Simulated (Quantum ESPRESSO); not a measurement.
# FeAgO2: spin-resolved density of states

Wanted: the exchange-split electronic structure of FeAgO2.

Main program and level: Quantum ESPRESSO 7.5; LDA with U = 4.5 eV on Fe d (ortho-atomic projectors); plane waves with GBRV 1.5 LDA potentials, no spin-orbit coupling.

The database entry behind the starting cell has ideal inner coordinates that were not refined, so it need not match the best structure at ambient conditions.

### 1. The structure

Symmetry: P6_3/mmc, No. 194, hexagonal system. The conventional cell has a = 3.039 Å, b = 3.039 Å, c = 12.395 Å, α = 90.00°, β = 90.00°, γ = 120.00°. Nearest to Fe lie 6 O at 2.04 Å. Nearest to Ag lie 2 O at 2.07 Å. Nearest to O lie 3 Fe at 2.04 Å and 1 Ag at 2.07 Å. Farther neighbours and most contacts between anions are not listed.

The cell comes from the Crystallography Open Database.

### 2. The magnetic state

This state came out lowest in a comparison of starts that is told elsewhere.

File pw.in:

```
&CONTROL
  calculation = 'scf'
  prefix = 'pwscf'
  outdir = './tmp'
  pseudo_dir = './pseudo'
  disk_io = 'low'
/
&SYSTEM
  ibrav = 0
  celldm(1) = 8
  nat = 8
  ntyp = 4
  ecutwfc = 40
  ecutrho = 280
  nbnd = 64
  occupations = 'smearing'
  smearing = 'fd'
  degauss = 0.00367493
  nspin = 2
  starting_magnetization(1) = 0.25
  starting_magnetization(2) = -0.25
  starting_magnetization(3) = 0
  starting_magnetization(4) = 0
/
&ELECTRONS
  conv_thr = 1.6d-08
  electron_maxstep = 150
  mixing_beta = 0.3
/
ATOMIC_SPECIES
Fe1    55.8450 fe_lda_v1.5.uspp.F.UPF
Fe2    55.8450 fe_lda_v1.5.uspp.F.UPF
Ag    107.8682 ag_lda_v1.4.uspp.F.UPF
O      15.9990 o_lda_v1.2.uspp.F.UPF
CELL_PARAMETERS alat
   0.7178597115922    0.0000000000000    0.0000000000000
  -0.3589298557961    0.6216847465920    0.0000000000000
   0.0000000000000    0.0000000000000    2.9278944143421
ATOMIC_POSITIONS crystal
Fe1     0.0000000000    0.0000000000    0.0000000000
Fe2     0.0000000000    0.0000000000    0.5000000000
Ag      0.3333333333    0.6666666667    0.2500000000
Ag      0.6666666667    0.3333333333    0.7500000000
O       0.3333333333    0.6666666667    0.0833000000
O       0.6666666667    0.3333333333    0.5833000000
O       0.3333333333    0.6666666667    0.4167000000
O       0.6666666667    0.3333333333    0.9167000000
K_POINTS automatic
8 8 2 0 0 0
HUBBARD {ortho-atomic}
U Fe1-3d 4.5000
U Fe2-3d 4.5000
```

The run is started by

```sh
$ OMP_NUM_THREADS=1 mpirun -n 4 pw.x -nk 4 -in pw.in > pw.out
```

Log:

```text
Program PWSCF v.7.5 starts

     Message from routine setup:
     using ibrav=0 with symmetry is DISCOURAGED, use correct ibrav instead

     K-points division:     npool     =       4
     Subspace diagonalization in iterative solution of the eigenvalue problem:

     bravais-lattice index     =            0
     lattice parameter (alat)  =       8.0000  a.u.
     unit-cell volume          =     669.0139 (a.u.)^3
     number of atoms/cell      =            8
     number of atomic types    =            4
     number of electrons       =        94.00
     number of Kohn-Sham states=           64
     kinetic-energy cutoff     =      40.0000  Ry
     charge density cutoff     =     280.0000  Ry
     scf convergence threshold =      1.6E-08
     mixing beta               =       0.3000
     number of iterations used =            8  plain     mixing
     Exchange-correlation= SLA  PZ   NOGX NOGC
                           (   1   1   0   0   0   0   0)
     Hubbard projectors: ortho-atomic
     Hubbard parameters of DFT+U (Dudarev formulation) in eV:
     U(Fe1-3d) =  4.5000
     U(Fe2-3d) =  4.5000

     Internal variables: lda_plus_u =T, lda_plus_u_kind = 0

     Internal variables: orbital_resolved =F, hub_pot_fix =F, apply_U = F

     celldm(1)=   8.000000  celldm(2)=   0.000000  celldm(3)=   0.000000
     celldm(4)=   0.000000  celldm(5)=   0.000000  celldm(6)=   0.000000

     crystal axes: (cart. coord. in units of alat)
               a(1) = (   0.717860   0.000000   0.000000 )
               a(2) = (  -0.358930   0.621685   0.000000 )
               a(3) = (   0.000000   0.000000   2.927894 )

     reciprocal axes: (cart. coord. in units 2 pi/alat)
               b(1) = (  1.393030  0.804266 -0.000000 )
               b(2) = (  0.000000  1.608532  0.000000 )
               b(3) = (  0.000000 -0.000000  0.341542 )

     PseudoPot. # 1 for Fe read from file:
     fe_lda_v1.5.uspp.F.UPF
     Pseudo is Ultrasoft + core correction, Zval = 16.0

     PseudoPot. # 2 for Fe read from file:
     fe_lda_v1.5.uspp.F.UPF
     Pseudo is Ultrasoft + core correction, Zval = 16.0

     PseudoPot. # 3 for Ag read from file:
     ag_lda_v1.4.uspp.F.UPF
     Pseudo is Ultrasoft + core correction, Zval = 19.0

     PseudoPot. # 4 for O  read from file:
     o_lda_v1.2.uspp.F.UPF
     Pseudo is Ultrasoft + core correction, Zval =  6.0

     atomic species   valence    mass     pseudopotential
     Fe1              16.00    55.84500     Fe( 1.00)
     Fe2              16.00    55.84500     Fe( 1.00)
     Ag               19.00   107.86820     Ag( 1.00)
     O                 6.00    15.99900     O ( 1.00)

     Starting magnetic structure
     atomic species   magnetization
     Fe1             0.250
     Fe2            -0.250
     Ag              0.000
     O               0.000

     12 Sym. Ops., with inversion, found

   Cartesian axes

     site n.     atom                  positions (alat units)
         1        Fe1    tau(   1) = (   0.0000000   0.0000000   0.0000000  )
         2        Fe2    tau(   2) = (   0.0000000   0.0000000   1.4639472  )
         3        Ag     tau(   3) = (  -0.0000000   0.4144565   0.7319736  )
         4        Ag     tau(   4) = (   0.3589299   0.2072282   2.1959208  )
         5        O      tau(   5) = (  -0.0000000   0.4144565   0.2438936  )
         6        O      tau(   6) = (   0.3589299   0.2072282   1.7078408  )
         7        O      tau(   7) = (  -0.0000000   0.4144565   1.2200536  )
         8        O      tau(   8) = (   0.3589299   0.2072282   2.6840008  )

     number of k points=    20  Fermi-Dirac smearing, width (Ry)=  0.0037
                       cart. coord. in units 2pi/alat
        k(    1) = (   0.0000000   0.0000000   0.0000000), wk =   0.0078125
        k(    2) = (   0.0000000   0.0000000  -0.1707712), wk =   0.0078125
        k(    3) = (   0.0000000   0.2010665   0.0000000), wk =   0.0468750
        k(    4) = (   0.0000000   0.2010665  -0.1707712), wk =   0.0468750
        k(    5) = (   0.0000000   0.4021331   0.0000000), wk =   0.0468750
        [... 15 further k-points ...]

     Dense  grid:    53045 G-vectors     FFT dimensions: (  32,  32, 125)

     Smooth grid:    22877 G-vectors     FFT dimensions: (  24,  24,  96)

     Check: negative core charge=   -0.000025
     Generating pointlists ...
     new r_m :   0.1984 (alat units)  1.5869 (a.u.) for type    1
     new r_m :   0.1984 (alat units)  1.5869 (a.u.) for type    2
     new r_m :   0.2013 (alat units)  1.6107 (a.u.) for type    3
     new r_m :   0.1984 (alat units)  1.5869 (a.u.) for type    4

     Initial potential from superposition of free atoms

     starting charge      90.9999, renormalised to      94.0000

     STARTING HUBBARD OCCUPATIONS:

     =================== HUBBARD OCCUPATIONS ===================
     ------------------------ ATOM    1 ------------------------
     Tr[ns(  1)] (up, down, total) =   5.00000  0.00000  5.00000
     Atomic magnetic moment for atom   1 =   5.00000
     [... lines left out ...]
     ------------------------ ATOM    2 ------------------------
     Tr[ns(  2)] (up, down, total) =   0.00000  5.00000  5.00000
     Atomic magnetic moment for atom   2 =  -5.00000
     [... lines left out ...]
     Number of occupied Hubbard levels =   10.0000

     Atomic wfc used for Hubbard projectors are orthogonalized

     Starting wfcs are   68 randomized atomic wfcs

     Self-consistent Calculation

     iteration #  1     ecut=    40.00 Ry     beta= 0.30
     Davidson diagonalization with overlap
     ethr =  1.00E-02,  avg # of iterations =  4.2

     =================== HUBBARD OCCUPATIONS ===================
     ------------------------ ATOM    1 ------------------------
     Tr[ns(  1)] (up, down, total) =   4.95889  4.68362  9.64251
     Atomic magnetic moment for atom   1 =   0.27527
     [... lines left out ...]
     ------------------------ ATOM    2 ------------------------
     Tr[ns(  2)] (up, down, total) =   4.68296  4.95895  9.64191
     Atomic magnetic moment for atom   2 =  -0.27599
     [... lines left out ...]
     Number of occupied Hubbard levels =   19.2844

     total energy              =   -1187.27748551 Ry
     estimated scf accuracy    <      79.42972598 Ry

     total magnetization       =     0.00 Bohr mag/cell
     absolute magnetization    =     1.37 Bohr mag/cell

     iteration #  2     ecut=    40.00 Ry     beta= 0.30
     Davidson diagonalization with overlap
     ethr =  1.00E-02,  avg # of iterations =  4.8

     total energy              =   -1212.05861021 Ry
     estimated scf accuracy    <     189.78050131 Ry

     total magnetization       =    -0.01 Bohr mag/cell
     absolute magnetization    =     0.30 Bohr mag/cell

     [... further iterations left out ...]

     iteration # 24     ecut=    40.00 Ry     beta= 0.30
     Davidson diagonalization with overlap
     ethr =  1.01E-10,  avg # of iterations =  1.9

     total energy              =   -1220.78734914 Ry
     estimated scf accuracy    <       0.00000002 Ry

     total magnetization       =    -0.00 Bohr mag/cell
     absolute magnetization    =     9.83 Bohr mag/cell

     iteration # 25     ecut=    40.00 Ry     beta= 0.30
     Davidson diagonalization with overlap
     ethr =  2.36E-11,  avg # of iterations =  1.5

     Magnetic moment per site  (integrated on atomic sphere of radius R)
     atom   1 (R=0.198)  charge= 13.0798  magn=  3.9644
     atom   2 (R=0.198)  charge= 13.0782  magn= -3.9639
     atom   3 (R=0.201)  charge= 15.3271  magn=  0.0000
     atom   4 (R=0.201)  charge= 15.3271  magn=  0.0000
     atom   5 (R=0.198)  charge=  5.5556  magn=  0.2803
     atom   6 (R=0.198)  charge=  5.5547  magn= -0.2804
     atom   7 (R=0.198)  charge=  5.5547  magn= -0.2804
     atom   8 (R=0.198)  charge=  5.5556  magn=  0.2803

     End of self-consistent calculation

     =================== HUBBARD OCCUPATIONS ===================
     ------------------------ ATOM    1 ------------------------
     Tr[ns(  1)] (up, down, total) =   4.97781  0.73456  5.71237
     Atomic magnetic moment for atom   1 =   4.24325
     [... lines left out ...]
     ------------------------ ATOM    2 ------------------------
     Tr[ns(  2)] (up, down, total) =   0.73457  4.97781  5.71238
     Atomic magnetic moment for atom   2 =  -4.24324
     [... lines left out ...]
     Number of occupied Hubbard levels =   11.4247

     [... lines left out ...]
     the Fermi energy is    11.7617 ev

!    total energy              =   -1220.78734915 Ry
     estimated scf accuracy    <          3.5E-09 Ry
     smearing contrib. (-TS)   =      -0.00000006 Ry
     internal energy E=F+TS    =   -1220.78734909 Ry

     The total energy is F=E-TS. E is the sum of the following terms:
     one-electron contribution =    -637.31674852 Ry
     hartree contribution      =     359.95956106 Ry
     xc contribution           =    -143.45126215 Ry
     ewald contribution        =    -800.17791989 Ry
     Hubbard energy            =       0.19902040 Ry

     total magnetization       =    -0.00 Bohr mag/cell
     absolute magnetization    =     9.83 Bohr mag/cell

     convergence has been achieved in  25 iterations

=------------------------------------------------------------------------------=
   JOB DONE.
=------------------------------------------------------------------------------=
```

Wall time 67 s (4 MPI ranks of Intel Xeon Platinum 8375C at 2.90GHz (Ice Lake), shared host); peak memory 0.75 GiB.

Spin moment in the atom's sphere by atom:

```
atom  spin moment in the atom's sphere (μB)
 Fe1                                   3.96
 Fe2                                  -3.96
 Ag3                                   0.00
 Ag4                                   0.00
  O5                                   0.28
  O6                                  -0.28
  O7                                  -0.28
  O8                                   0.28
```

Numbers from this step:

```yaml
smearing_term_ts: 8.40e-7 eV
magnetization: 0 μB
absolute_magnetization: 9.831 μB
final_state: antiferromagnetic
```

(Part 1 of 2 ends here.)

[Logs and program files are shortened in this print: banners, set-up blocks, solver, clock and traceback lines can be left out without a mark of their own.]

[Logs are printed without paths, hosts, clocks, repeated set-up lines and the standing remarks that a program may print on its own settings, such as how far it seeks lower states.]

[Hosts, paths, dates, database ids (printed as entryN), source tags and the programs' standing remarks are cut or masked in the printed files.]

[Where a cell is said to come from a database of computed structures, the database is the Materials Project.]
